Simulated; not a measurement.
## CrSe2 (model structure): what the settings do to the optical spectrum

Aim: to see which settings the spectrum of CrSe2 (model structure) depends on, and what each costs. The structure is a model built here, which may or may not match a known phase.

Main program and level: unnamed code; DFT, PBE, plane-wave PAW, default files, scalar-relativistic, independent-particle optical response without local fields.

## (1) Starting point

The cell holds 3 atoms: 2 Se and 1 Cr. Its edges and angles: a = 3.562 Å, b = 3.562 Å, c = 29.467 Å, α = 90.0°, β = 90.0°, γ = 120.0°. All Te replaced by Se in a single layer of CrTe2. Vacuum lies along c. The height across the vacuum is the one that the program set for its solve, not the one typed.

Structure file:

```cif
data_structure
_symmetry_space_group_name_H-M 'P 1'
_symmetry_Int_Tables_number 1
_cell_length_a 3.5616
_cell_length_b 3.5616
_cell_length_c 29.4670
_cell_angle_alpha 90.000
_cell_angle_beta 90.000
_cell_angle_gamma 120.000
_cell_volume 323.72
loop_
_atom_site_label
_atom_site_type_symbol
_atom_site_fract_x
_atom_site_fract_y
_atom_site_fract_z
_atom_site_occupancy
Se1 Se 0.00000 0.00000 0.27556 1
Se2 Se 0.66667 0.33333 0.37172 1
Cr3 Cr 0.33333 0.66667 0.32364 1
```

## (2) Relaxation

Spectra hang on bond lengths, so the cell is first brought to its minimum.

This step: DFT, PBE, plane-wave PAW, default files, scalar-relativistic, relaxation.

File input.yaml:

```yaml
crystal:
  lattice:
    - [3.56164607, 0.0, 0.0]
    - [-1.78082304, 3.08447598, 0.0]
    - [0.0, 0.0, 19.07343433]
  atoms:
    - { symbol: Se, position: [0.0, 0.0, 0.4257217] }
    - { symbol: Se, position: [0.66666667, 0.33333333, 0.5742783] }
    - { symbol: Cr, position: [0.33333333, 0.66666667, 0.5], spin: 3.0 }
  periodic: [true, true, false]
magnetization:
  spin_polarized: true
kpoints:
  mp_grid: { grid: [9, 9, 1] }
scf:
  occupations: { method: fermi_dirac, width: 0.05 }
hamiltonian:
  xc: pbe
  pseudopotentials: { kind: paw }
output:
  forces: true
  stress: true
relax:
  f_tol: 0.02
  max_steps: 50
  cell: {}
```

The run is started by

```bash
$ dft run input.yaml --threads 4 --pin off --max-ram 8192MiB --backend cpu --events-out ev --progress --plain --runs-dir out
```

Numbers of over 12 decimals in the logs are rounded to 6 here.

Output:

```text
[...]
F+E_penalty+E_count = -14317.23823450 eV   max|allowed force component| = 4.138e-3 eV/Å   (the final SCF, on the basis selected at the relaxed cell)
  cell:  # Å, volume = 303.5875 Å³
    - [3.449125, 2.795551632405545e-9, 0]
    - [-1.724562, 2.987030, 0]
    - [0, 0, 29.466969]
  atoms:
    - { symbol: Se, position: [0, 0, 0.272896] }
    - { symbol: Se, position: [0.666667, 0.333333, 0.374386] }
    - { symbol: Cr, position: [0.333333, 0.666667, 0.323641] }
[key lines of the parts left out:]
SCF converged after 9 iterations
Magnetization: 2.1923 μB (24.0962 up, 21.9038 down)
Free energy (F): -14317.238235 eV
Fermi energy:    -5.504169 eV
P = ½ c Tr σ = 0.0163 N/m
```

It took 6.3 s on 4 threads of AMD EPYC 9R45, shared host; peak memory 0.85 GiB.

With the open boundary the program solves in a cell lengthened to 29.5 Å along the normal; volumes below are of that cell.

The steps of the relaxation:

```csv
step,energy less that of the first step (eV),largest force component (eV/Å),volume (Å³)
1,0.0000,0.2467,323.72
2,-0.0480,0.1926,308.56
3,-0.0539,0.0851,305.63
4,-0.0553,0.0039,303.59
5*,-0.0547,0.0041,303.59
```

Relaxation steps marked * repeat the geometry before them on a plane-wave basis chosen anew for their cell, so energy and pressure can jump there.

Forces are held to the 12 operations that the run works with; a distortion that breaks them can't arise in this run.

| cell as run | before | after | change |
| --- | --- | --- | --- |
| a (Å) | 3.562 | 3.449 | -3.2 % |
| b (Å) | 3.562 | 3.449 | -3.2 % |

The atoms that moved most (Å, along periodic axes as changes of fractional coordinates times the final cell, across vacuum about the mean position):

```csv
atom,dx,dy,dz,length
Se2,0.000,0.000,0.079,0.079
Se1,0.000,0.000,-0.079,0.079
```

Final coordinates:

```xyz
3
Lattice="3.4491 0.0000 0.0000 -1.7246 2.9870 0.0000 0.0000 0.0000 29.4670" Properties=species:S:1:pos:R:3
Se    0.0000    0.0000    8.0414
Se    1.7246    0.9957   11.0320
Cr    0.0000    1.9914    9.5367
```

The relaxation ends with a largest force component of 0.0041 eV/Å.

## (3) Spectrum

With the density converged, the vertical transitions are summed over the zone.

This step: DFT, PBE, plane-wave PAW, default files, scalar-relativistic, independent-particle optical response without local fields.

input.yaml, the sections that differ from step 2:

```yaml
crystal:
  lattice:
    - [3.4491247183, 2.8e-09, 0.0]
    - [-1.7245623615, 2.9870296254, 0.0]
    - [0.0, 0.0, 17.99]
  atoms:
    - { symbol: Se, position: [0.0, 0.0, 0.4168819477] }
    - { symbol: Se, position: [0.6666666667, 0.3333333333, 0.5831180523] }
    - { symbol: Cr, position: [0.3333333333, 0.6666666667, 0.5], spin: 3.0 }
kpoints:
  mp_grid: { grid: [12, 12, 1] }
output:
  optics:
    e_range: [0, 12]
    de: 0.05
    sigma: 0.1
    drude_damping: 0.05
    nscf_kmesh: { grid: [21, 21, 1] }
    bands: { spectra_wanted_up_to: 12 }
# magnetization, scf, hamiltonian: as in step 2
# relax: removed
```

Output:

```text
[...]
Crystal: 3 atoms, lattice volume = 185.344 Å³
Basis set: ecut = 420 eV, 3577 PW (Γ)
Bands: 30, of which v1, the nominal top of the filled ones, is band 23 counted from 1 (22 counted from 0)
[...]
k-points: 19 of 144
[...]
SCF 1 converged in 12 iterations: F = -14317.234629 eV  dr2 = 5.71e-14
[...]
SCF converged after 12 iterations
Magnetization: 2.1385 μB (24.0692 up, 21.9308 down)
[...]
Free energy (F): -14317.234629 eV
[...]
Fermi energy:    -0.417538 eV
[...]
(head of the table of spectra)
# intraband_term = drude
# n_periodic_directions = 2
# eps1_interband_at_0(xx yy zz xy xz yz) = 23.312462 23.312462 3.673706 0.000000 0.000000 0.000000
# eps1_interband_at_0_completed(xx yy zz) = 23.344172 23.344172 3.704568
# k_sum = mesh_cells
# eps2_relative_error = 0.0037
# drude_weight_relative_error = 0.0047
# eps1_interband_at_0_relative_error = 0.0139
# f_sum_interband_n_eff(xx yy zz) = 17.521164 17.521164 18.018827
# f_sum_interband_n_eff_momentum_only(xx yy zz) = 14.953882 14.953882 15.169828
# fermi_ev = -0.412172
# fermi_mp_grid = 21 21 1
# fermi_mp_shift = 0 0 0
# occupation_method = fermi_dirac
# smearing_width_ev = 5e-2
# drude_damping_ev = 5e-2
# drude_plasma_energy_squared_ev2(xx yy zz xy xz yz) = 3.155790 3.155790 0.000000 -0.000000 0.000000 0.000000
# drude_plasma_energy_ev(xx yy zz) = 1.776454 1.776454 0.000000
# f_sum_intraband_n_eff(xx yy zz) = 0.424202 0.424202 0.000000
# f_sum_n_eff(xx yy zz) = 17.945366 17.945366 18.018827 of n_electrons = 46.000000
```

Elapsed: 21 s, on 4 threads; peak memory 2.1 GiB.

This step gave:

| Quantity | Value |
| --- | --- |
| magnetization | 2.138 μB |
| absolute magnetization | 3.080 μB |
| site moments | -0.1634, -0.1634, 2.357 μB |
| strongest absorbance peak | 1.766 eV |
| peak absorbance | 16.30 % |
| bands summed | 56 |
| spectra valid up to | 17.61 eV |
| program's estimate of the k-sum error in Im epsilon | 0.37 % |
| electrons in the f-sum | 17.95 |

The absorbance of the free sheet, E ∥ x or y has structure finer than the step of the table below, so its rows give means over 0.5 eV, whole bins alone (the curve runs from 0.3 to 12 eV). Peaks (eV: height): 1.75: 16.2, 2.70: 10.2, 3.55: 14.2, 6.50: 6.55, 10.00: 15.2.

The absorbance of the free sheet, E ∥ x or y by photon energy; means over each step:

photon energy (eV), absorbance of the free sheet, E ∥ x or y (%) and a bar from the least value:
```
      1.0        2.4 
      1.5        8.7 ################
      2.0       11.5 #######################
      2.5        9.2 #################
      3.0        9.1 #################
      3.5       12.2 #########################
      4.0       11.1 ######################
      4.5        8.7 ################
      5.0        7.8 ##############
      5.5        5.4 #######
      6.0        5.2 #######
      6.5        5.5 ########
      7.0        4.7 ######
      7.5        7.2 ############
      8.0        7.4 ############
      8.5       10.1 ###################
      9.0       12.2 ########################
      9.5       13.8 ############################
     10.0       14.4 ##############################
     10.5       12.0 ########################
     11.0       10.3 ####################
     11.5        9.7 ##################
```

## (4) Line width, 0.3 eV

Only the lines' width or shape changes, not the transitions.

input.yaml, as its differences from that of step 3:

```diff
@@ -22,3 +22,3 @@
     de: 0.05
-    sigma: 0.1
+    sigma: 0.3
     drude_damping: 0.05
```

Output:

```text
[...]
Crystal: 3 atoms, lattice volume = 185.344 Å³
Basis set: ecut = 420 eV, 3577 PW (Γ)
Bands: 30, of which v1, the nominal top of the filled ones, is band 23 counted from 1 (22 counted from 0)
[...]
k-points: 19 of 144
[...]
SCF 1 converged in 12 iterations: F = -14317.234629 eV  dr2 = 5.71e-14
[...]
SCF converged after 12 iterations
Magnetization: 2.1385 μB (24.0692 up, 21.9308 down)
[...]
Free energy (F): -14317.234629 eV
[...]
Fermi energy:    -0.417538 eV
[...]
(head of the table of spectra)
# intraband_term = drude
# n_periodic_directions = 2
[...]
# eps1_interband_at_0_completed(xx yy zz) = 15.051268 15.051268 3.712550
# k_sum = mesh_cells
# eps2_relative_error = 0.0012
# drude_weight_relative_error = 0.0046
# eps1_interband_at_0_relative_error = 0.0214
# f_sum_interband_n_eff(xx yy zz) = 17.663190 17.663190 18.167776
# f_sum_interband_n_eff_momentum_only(xx yy zz) = 15.056969 15.056969 15.277382
# fermi_ev = -0.412172
# fermi_mp_grid = 21 21 1
# fermi_mp_shift = 0 0 0
# occupation_method = fermi_dirac
# smearing_width_ev = 5e-2
# drude_damping_ev = 5e-2
[...]
# drude_plasma_energy_ev(xx yy zz) = 1.776438 1.776438 0.000000
# f_sum_intraband_n_eff(xx yy zz) = 0.424195 0.424195 0.000000
# f_sum_n_eff(xx yy zz) = 18.087385 18.087385 18.167776 of n_electrons = 46.000000
```

It took 20 s on 4 threads; peak memory 2 GiB.

This step gave:

- strongest absorbance peak: 9.868 eV
- peak absorbance: 14.52 %
- bands summed: 58
- spectra valid up to: 17.87 eV
- program's estimate of the k-sum error in Im epsilon: 0.12 %
- electrons in the f-sum: 18.09

The absorbance of the free sheet has structure finer than the step of the table below, so its rows give means over 0.5 eV, whole bins alone (the curve runs from 0.3 to 12 eV). Peaks (eV: height): base run 1.75: 16.2, 2.70: 10.2, 3.55: 14.2, 6.50: 6.55, 10.00: 15.2; line width, 0.3 eV 1.85: 12.2, 3.65: 12.4, 9.85: 14.5.

The runs together. The absorbance of the free sheet by photon energy; means over each step:

```
photon energy (eV)  base run (%)  line width, 0.3 eV (%)
               1.0          2.41                    2.78
               1.5          8.68                    8.43
               2.0          11.5                    11.2
               2.5          9.15                    9.27
               3.0          9.12                    9.50
               3.5          12.2                    11.8
               4.0          11.1                    11.2
               4.5          8.72                    8.95
               5.0          7.82                    7.62
               5.5          5.37                    5.78
               6.0          5.15                    5.16
               6.5          5.53                    5.34
               7.0          4.72                    5.17
               7.5          7.15                    6.84
               8.0          7.40                    7.67
               8.5          10.1                    10.0
               9.0          12.2                    12.1
               9.5          13.8                    13.7
              10.0          14.4                    14.2
              10.5          12.0                    12.0
              11.0          10.3                    10.4
              11.5          9.71                    9.84
```

The strongest peak, at 1.77 eV before, now lies at 9.87 eV, at about the same cost.

## (5) Another setting tried

In this try the input is made faulty on purpose, to show what that does.

input.yaml, as its differences from that of step 4:

```diff
@@ -15,2 +15,3 @@
   occupations: { method: fermi_dirac, width: 0.05 }
+  max_iter: 60
 hamiltonian:
@@ -22,5 +23,6 @@
     de: 0.05
-    sigma: 0.3
+    sigma: 0.02
     drude_damping: 0.05
-    nscf_kmesh: { grid: [21, 21, 1] }
+    nscf_kmesh: { grid: [7, 7, 1] }
     bands: { spectra_wanted_up_to: 12 }
+    kdotp_interpolation: "off"
```

Output:

```text
[...]
Crystal: 3 atoms, lattice volume = 185.344 Å³
Basis set: ecut = 420 eV, 3577 PW (Γ)
Bands: 30, of which v1, the nominal top of the filled ones, is band 23 counted from 1 (22 counted from 0)
Symmetry: 12 space group operations
[...]
k-points: 19 of 144
[...]
Starting moments: Σ|m| = 3 μB on 1 of 3 sites
[...]
SCF iter   1: F=—  HF=-14318.322681 eV  |F-HF|=—  |Δ(HF+E_count)|=         —  Δρ=4.28e-2 (↑4.28e-2 ↓1.98e-2)  dr2=7.43e0  dr2_m=3.98e-1  M=2.018 μB ∫|m|=2.412 μB  β_m=0.30  ethr=3.10e-3  ⟨swp⟩=9.1  Hψ=5553  notcnv=0
[...]
SCF iter  12: F=-14317.234629 eV  HF=-14317.234629 eV  |F-HF|=1.09e-11  |Δ(HF+E_count)|=  1.09e-11  Δρ=5.03e-9 (↑3.78e-9 ↓5.03e-9)  dr2=5.71e-14  dr2_m=2.44e-14  M=2.138 μB ∫|m|=3.101 μB  ethr=1.00e-12  ⟨swp⟩=9.7  Hψ=4115  notcnv=0
SCF 1 converged in 12 iterations: F = -14317.234629 eV  dr2 = 5.71e-14
[...]
NSCF: frozen V_eff on 8 k-points
WARN: output.optics: on 19 of the rows wanted, those up to 12.000 eV, the energy-loss function is not bounded in the bands left out, and is left empty along some axis. In full: what the bands over the 55 summed would add to eps1, eps2 and the energy-loss function is held between a lower and an upper bound (20 Lanczos steps). eps1, eps2 and their loss function (loss_summed_bands) are given on every row as the summed b [...]
SCF converged after 12 iterations
Magnetization: 2.1385 μB (24.0692 up, 21.9308 down)
Absolute magnetization: 3.0803 μB (∫|ρ↑−ρ↓|, with the PAW one-centre terms)
[...]
Per-site moments (μB) at R_I (Å): [(-0.163393, 1.027232), (-0.163393, 1.027232), (2.357287, 1.027232)]
Free energy (F): -14317.234629 eV
[...]
Internal energy: -14317.213967 eV  (E = F + TS)
E sigma→0 (E₀):  -14317.224298 eV
Entropy (-TS):   -0.020661 eV (-6.887 meV/atom)
Fermi energy:    -0.417538 eV
[...]
--- Band table (eV; the first three rows and the last of 38) ---
  k-point 0 ↑: bands = [... 19 lower, -1.5718, -1.5577, -1.5577, -1.1275, 0.5526, 0.5526, 2.6107, 2.6107, ... 3 higher]
  k-point 1 ↑: bands = [... 19 lower, -1.7306, -1.6400, -1.3571, -1.2100, 0.2608, 0.5318, 2.1417, 2.5205, ... 3 higher]
  k-point 2 ↑: bands = [... 19 lower, -2.3441, -1.8171, -1.4017, -1.0855, -0.1250, 0.4089, 1.4146, 2.3517, ... 3 higher]
  k-point 18 ↓: bands = [... 19 lower, -3.2192, -2.4129, -2.4129, 1.4971, 1.7411, 1.7411, 2.4958, 2.4958, ... 3 higher]
```

Wall time 9.3 s (4 threads); peak memory 0.65 GiB.

Reading the cycles: dr2 is the Hartree energy of the density residual (eV), the measure of convergence; HF is the Harris–Foulkes estimate of the energy, which meets the free energy F at convergence.

The run finished. A setting was moved off its sound value on purpose, so it serves as a test and not as the result.

The fault put into the input: a coarse mesh summed at its points with narrow lines (output.optics.kdotp_interpolation = "off", output.optics.nscf_kmesh.grid = [7, 7, 1] and output.optics.sigma = 0.02).

The base run's input doesn't have this fault.

The absorbance of the free sheet has structure finer than the step of the table below, so its rows give means over 0.5 eV, whole bins alone (the curve runs from 0.3 to 12 eV). Peaks (eV: height): sound run 1.75: 16.2, 2.70: 10.2, 3.55: 14.2, 6.50: 6.55, 10.00: 15.2; this run 1.30: 34.2, 1.75: 37.6, 2.80: 29.6, 3.25: 27.3, 8.50: 25.6, 9.15: 24.5, 9.50: 26.4.

The runs together. The absorbance of the free sheet by photon energy; means over each step:

```csv
photon energy (eV),sound run (%),this run (%)
1.0,2.41,2.04
1.5,8.68,12.6
2.0,11.5,7.48
2.5,9.15,6.02
3.0,9.12,10.5
3.5,12.2,9.78
4.0,11.1,10.4
4.5,8.72,7.88
5.0,7.82,6.71
5.5,5.37,5.08
6.0,5.15,4.76
6.5,5.53,5.82
7.0,4.72,4.64
7.5,7.15,6.23
8.0,7.40,7.74
8.5,10.1,10.5
9.0,12.2,13.9
9.5,13.8,12.6
10.0,14.4,8.55
10.5,12.0,14.6
11.0,10.3,11.7
11.5,9.71,10.3
```

## (6) Spin-orbit coupling

Does spin-orbit coupling matter here? It needs spinor wave functions, so it costs several times more.

This step: DFT, PBE, plane-wave PAW, default files, with spin-orbit coupling, independent-particle optical response without local fields.

File input.yaml:

```yaml
crystal:
  lattice:
    - [3.4491247183, 2.8e-09, 0.0]
    - [-1.7245623615, 2.9870296254, 0.0]
    - [0.0, 0.0, 17.99]
  atoms:
    - { symbol: Se, position: [0.0, 0.0, 0.4168819477] }
    - { symbol: Se, position: [0.6666666667, 0.3333333333, 0.5831180523] }
    - { symbol: Cr, position: [0.3333333333, 0.6666666667, 0.5], spin: 3.0, spin_axis: [0.0, 0.0, 1.0] }
magnetization:
  noncollinear: true
  spin_orbit: true
kpoints:
  mp_grid: { grid: [12, 12, 1] }
scf:
  occupations: { method: fermi_dirac, width: 0.05 }
hamiltonian:
  xc: pbe
  pseudopotentials: { kind: paw_fr }
output:
  optics:
    e_range: [0, 12]
    de: 0.05
    sigma: 0.1
    drude_damping: 0.05
    nscf_kmesh: { grid: [21, 21, 1] }
    bands: { spectra_wanted_up_to: 12 }
```

Output:

```text
Warning: scf.convergence.dr2_threshold = 1e-7 eV is looser than 1e-11 eV, the default for `output.optics` on PAW and all-electron files: empty levels that such a close leaves unsettled move lines of the spectra; set scf.convergence.dr2_threshold to the tightest value that every SCF of the run reaches
[...]
Crystal: 3 atoms, lattice volume = 185.344 Å³
Basis set: ecut = 420 eV, 3577 PW (Γ)
Bands: 56, of which v1, the nominal top of the filled ones, is band 46 counted from 1 (45 counted from 0)
[...]
k-points: 19 of 144 (time reversal used)
[...]
SCF 1 converged in 20 iterations: F = -14317.687420 eV  dr2 = 8.22e-9
[...]
SCF converged after 20 iterations
Magnetization: |M| = 2.1404 μB,  M = (+0.0000, -0.0000, +2.1404) μB
[...]
Free energy (F): -14317.687420 eV
[...]
Fermi energy:    -0.409342 eV
[...]
(head of the table of spectra)
# intraband_term = drude
# n_periodic_directions = 2
[...]
# eps1_interband_at_0_completed(xx yy zz) = 23.597651 23.597651 3.704279
# k_sum = mesh_cells
# eps2_relative_error = 0.0035
# drude_weight_relative_error = 0.0048
# eps1_interband_at_0_relative_error = 0.0158
# f_sum_interband_n_eff(xx yy zz) = 17.417839 17.417839 17.876305
# f_sum_interband_n_eff_momentum_only(xx yy zz) = 14.871493 14.871493 15.055669
# fermi_ev = -0.402604
# fermi_mp_grid = 21 21 1
# fermi_mp_shift = 0 0 0
# occupation_method = fermi_dirac
# smearing_width_ev = 5e-2
# drude_damping_ev = 5e-2
[...]
# drude_plasma_energy_ev(xx yy zz) = 1.744514 1.744514 0.000000
# f_sum_intraband_n_eff(xx yy zz) = 0.409085 0.409085 0.000000
# f_sum_n_eff(xx yy zz) = 17.826924 17.826924 17.876305 of n_electrons = 46.000000
```

Elapsed: 2.4 min, on 4 threads; peak memory 3 GiB; 8 min of CPU time.

Read-outs, printed or worked out from the files:

| Quantity | Value |
| --- | --- |
| magnetization | 2.140 μB |
| absolute magnetization | 3.079 μB |
| strongest absorbance peak | 1.776 eV |
| peak absorbance | 15.78 % |
| bands summed | 109 |
| spectra valid up to | 17.41 eV |
| program's estimate of the k-sum error in Im epsilon | 0.35 % |
| electrons in the f-sum | 17.83 |

The absorbance of the free sheet has structure finer than the step of the table below, so its rows give means over 0.5 eV, whole bins alone (the curve runs from 0.3 to 12 eV). Peaks (eV: height): base run 1.75: 16.2, 2.70: 10.2, 3.55: 14.2, 6.50: 6.55, 10.00: 15.2; spin-orbit coupling 1.80: 15.6, 2.70: 10.3, 3.55: 14.0, 6.50: 6.39, 9.95: 15.2.

The runs together. The absorbance of the free sheet by photon energy; means over each step:

| photon energy (eV) | base run (%) | spin-orbit coupling (%) |
| --- | --- | --- |
| 1.0 | 2.41 | 2.56 |
| 1.5 | 8.68 | 8.65 |
| 2.0 | 11.5 | 11.1 |
| 2.5 | 9.15 | 9.36 |
| 3.0 | 9.12 | 9.16 |
| 3.5 | 12.2 | 12.2 |
| 4.0 | 11.1 | 10.9 |
| 4.5 | 8.72 | 8.87 |
| 5.0 | 7.82 | 7.71 |
| 5.5 | 5.37 | 5.45 |
| 6.0 | 5.15 | 5.14 |
| 6.5 | 5.53 | 5.60 |
| 7.0 | 4.72 | 4.73 |
| 7.5 | 7.15 | 7.14 |
| 8.0 | 7.40 | 7.45 |
| 8.5 | 10.1 | 10.1 |
| 9.0 | 12.2 | 12.2 |
| 9.5 | 13.8 | 13.7 |
| 10.0 | 14.4 | 14.4 |
| 10.5 | 12.0 | 11.9 |
| 11.0 | 10.3 | 10.3 |
| 11.5 | 9.71 | 9.66 |

The strongest peak goes from 1.77 to 1.78 eV, at 6.9 times the base run's time.

(Part 1 of 2 ends here.)

[Logs are printed without paths, hosts, clocks, repeated set-up lines and the standing remarks that a program may print on its own settings, such as how far it seeks lower states.]

[Hosts, paths, dates, database ids (printed as entryN), source tags and the programs' standing remarks are cut or masked in the printed files.]
